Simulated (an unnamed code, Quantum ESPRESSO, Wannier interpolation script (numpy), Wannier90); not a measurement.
# FeGe: intrinsic Hall effects, part 4 of 4

How large a transverse current does the Berry curvature of FeGe drive, and how does it follow the filling?

Quantum ESPRESSO and Wannier90; PBE, plane waves, spinors with spin–orbit coupling; Wannier interpolation.

So far. Step 9 (Sums over the zone): The model follows the run's bands within 1.5 eV of the Fermi energy to 15 meV r.m.s. and 147 meV at worst, inside the 50 and 400 meV that were set as limits. Step 9 (Sums over the zone): On the meshes from coarse to fine the Hall conductivity along the spin axis at 300 K reads -75, -32 and -37 S/cm. The last step changes it by about 13 %, so the sum is not converged.

The database entry behind the starting cell differs from later determinations by our own check (about 0.2 % short), so it need not match the best structure at ambient conditions.

### Step 10. Spin Hall conductivity by postw90

Level of this step: PBE plane-wave DFT on spinors with spin-orbit coupling, PseudoDojo norm-conserving fully relativistic potentials; Wannier interpolation, rigid bands, intrinsic parts; majority spin along the axis (Wannier90).

postw90 gives one component by its own formula, as a check of size and sign.

The input, w.win:

```
(the same file with)
berry = true
berry_task = shc
shc_method = qiao
berry_kmesh = 12 12 12
shc_alpha = 1
shc_beta = 2
shc_gamma = 3
kubo_adpt_smr = false
kubo_smr_fixed_en_width = 0.05
fermi_energy_min = 16.7160
fermi_energy_max = 18.7160
fermi_energy_step = 0.1
```

Started as:

```console
> OMP_NUM_THREADS=1 mpirun -n 8 postw90.x w > shc.out
```

Log:

```text
[excerpt: banners, tables of k-points and intermediate centres left out]
                                    SYSTEM
                                    ------
                              Lattice Vectors (Ang)
                    a_1     4.689000   0.000000   0.000000
                    a_2     0.000000   4.689000   0.000000
                    a_3     0.000000   0.000000   4.689000
                   Unit Cell Volume:     103.09573  (Ang^3)
                        Reciprocal-Space Vectors (Ang^-1)
                    b_1     1.339984   0.000000   0.000000
                    b_2     0.000000   1.339984   0.000000
                    b_3     0.000000   0.000000   1.339984
 *----------------------------------------------------------------------------*
 |   Site       Fractional Coordinate          Cartesian Coordinate (Ang)     |
 +----------------------------------------------------------------------------+
 | fe   1   0.13500   0.13500   0.13500   |    0.63301   0.63301   0.63301    |
 | fe   2   0.36500   0.86500   0.63500   |    1.71148   4.05598   2.97751    |
 | fe   3   0.63500   0.36500   0.86500   |    2.97751   1.71148   4.05598    |
 | fe   4   0.86500   0.63500   0.36500   |    4.05598   2.97751   1.71148    |
 | ge   1   0.84200   0.84200   0.84200   |    3.94814   3.94814   3.94814    |
 | ge   2   0.65800   0.15800   0.34200   |    3.08536   0.74086   1.60364    |
 | ge   3   0.34200   0.65800   0.15800   |    1.60364   3.08536   0.74086    |
 | ge   4   0.15800   0.34200   0.65800   |    0.74086   1.60364   3.08536    |
 *----------------------------------------------------------------------------*
 *-------------------------------- POSTW90 -----------------------------------*
 |  Number of Wannier Functions               :               104             |
[... cut ...]
 +----------------------------------------------------------------------------+
 | Completeness relation is fully satisfied [Eq. (B1), PRB 56, 12847 (1997)]  |
 +----------------------------------------------------------------------------+
 |                  b_k Vectors (Ang^-1) and Weights (Ang^2)                  |
 |                  ----------------------------------------                  |
 |            No.         b_k(x)      b_k(y)      b_k(z)        w_b           |
 |            ---        --------------------------------     --------        |
 +----------------------------------------------------------------------------+
 |                           b_k Directions (Ang^-1)                          |
 |                           -----------------------                          |
 |            No.           x           y           z                         |
 |            ---        --------------------------------                     |
 +----------------------------------------------------------------------------+
 Reading restart information from file w.chk :
 written on   at 02:00:07 ... done
 Reading overlaps from w.mmn in get_AA_R
 Reading spin matrices from w.spn in get_SS_R : Created
 Reading spin matrices from w.spn in get_SHC_R : Created
 Reading overlaps from w.mmn in get_SHC_R
 Properties calculated in module  b e r r y
   * Spin Hall Conductivity
     Qiao's SHC (Phys.Rev.B 98.214402)
     Fermi energy scan
 Calculation started
   k-points       wall      diff
 Interpolation grid: 12 12 12
 Using fixed smearing
       fixed smearing width    0.050 eV
 Output data files related to Spin Hall conductivity:
   * w-shc-fermiscan.dat
 All done: postw90 exiting
[key lines of the parts left out:]
|  Fermi energy     :      21 steps from   16.716 to   18.716 eV             |
```

The component asked for, z:xy, has its spin off the axis of the moments.

T = 0 K, mesh [12, 12, 12]. Table of spin Hall conductivity, z:xy by shift of the Fermi energy, zero at the Fermi energy typed for the model:

```
shift of the Fermi energy (eV)  spin Hall conductivity, z:xy ((hbar/e) S/cm)
                        -1.000                                          -155
                        -0.900                                         -77.8
                        -0.800                                         -56.5
                        -0.700                                          -260
                        -0.600                                          -166
                        -0.500                                         -40.1
                        -0.400                                           -19
                        -0.300                                         -47.9
                        -0.200                                         -13.9
                        -0.100                                          15.5
                         0.000                                          68.2
                         0.100                                           131
                         0.200                                          69.6
                         0.300                                           6.9
                         0.400                                          12.8
                         0.500                                          -5.9
                         0.600                                          30.4
                         0.700                                           136
                         0.800                                           145
                         0.900                                          58.8
                         1.000                                          80.2
```

The scan is centred on the Fermi energy typed for the model. At zero temperature and on this coarse mesh it is a rough check: at zero shift it gives 68.2, and the dense sum at 300 K gave 106 for this component. The two also damp close pairs of states differently (0.05 and 0.02 eV), which matters where spin–orbit splittings are that small.

### Step 11. Summary of results

| Property | Result |
| --- | --- |
| state | ferromagnetic |
| anomalous Hall conductivity at 300 K (yz, zx, xy) | -21, -21, -21 S/cm |
| anomalous Nernst conductivity at 300 K (yz, zx, xy) | 0.43, 0.43, 0.43 A/(m K) |
| Wannier functions | 104, miss along the path 15 meV r.m.s. near the Fermi energy |

In words: At 300 K the intrinsic Hall conductivity along the spin axis is -37 S/cm (in doubt, see below). In doubt: the Hall value (on the coarsest mesh the averaging over the point group removed a part that isn't small against it; on a common mesh the model from a second program gives 7 against -21.2 for one component). A shift of the Fermi energy by ±0.1 eV moves the largest component between -42.4 and 13.2 S/cm, so doping, disorder or another functional can change it much. The curvature is concentrated in small spots (up to 1154 Å² on the map), which is why the sums need dense meshes. The search found 9 touching points with a Chern number within 0.2 eV of the Fermi energy; their charges sum to -4, so the list is not whole. No headline spin Hall value is taken, since the listed components don't have their spin along these moments. Only the intrinsic part is computed; wherever there are carriers, scattering adds side-jump and skew parts of either sign. The typed magnetic state was kept; it was not shown to be the lowest, and a real sample may order otherwise.

[Logs and program files are shortened in this print: banners, set-up blocks, solver, clock and traceback lines can be left out without a mark of their own.]

[Logs are printed without paths, hosts, clocks, repeated set-up lines and the standing remarks that a program may print on its own settings, such as how far it seeks lower states.]

[Hosts, paths, dates, database ids (printed as entryN), source tags and the programs' standing remarks are cut or masked in the printed files.]

[Where a cell is said to come from a database of computed structures, the database is the Materials Project.]

[Lattice constants of own cells that a recipe calls measured were typed without a cited source.]

[This study's Quantum ESPRESSO runs used version 7.5.]
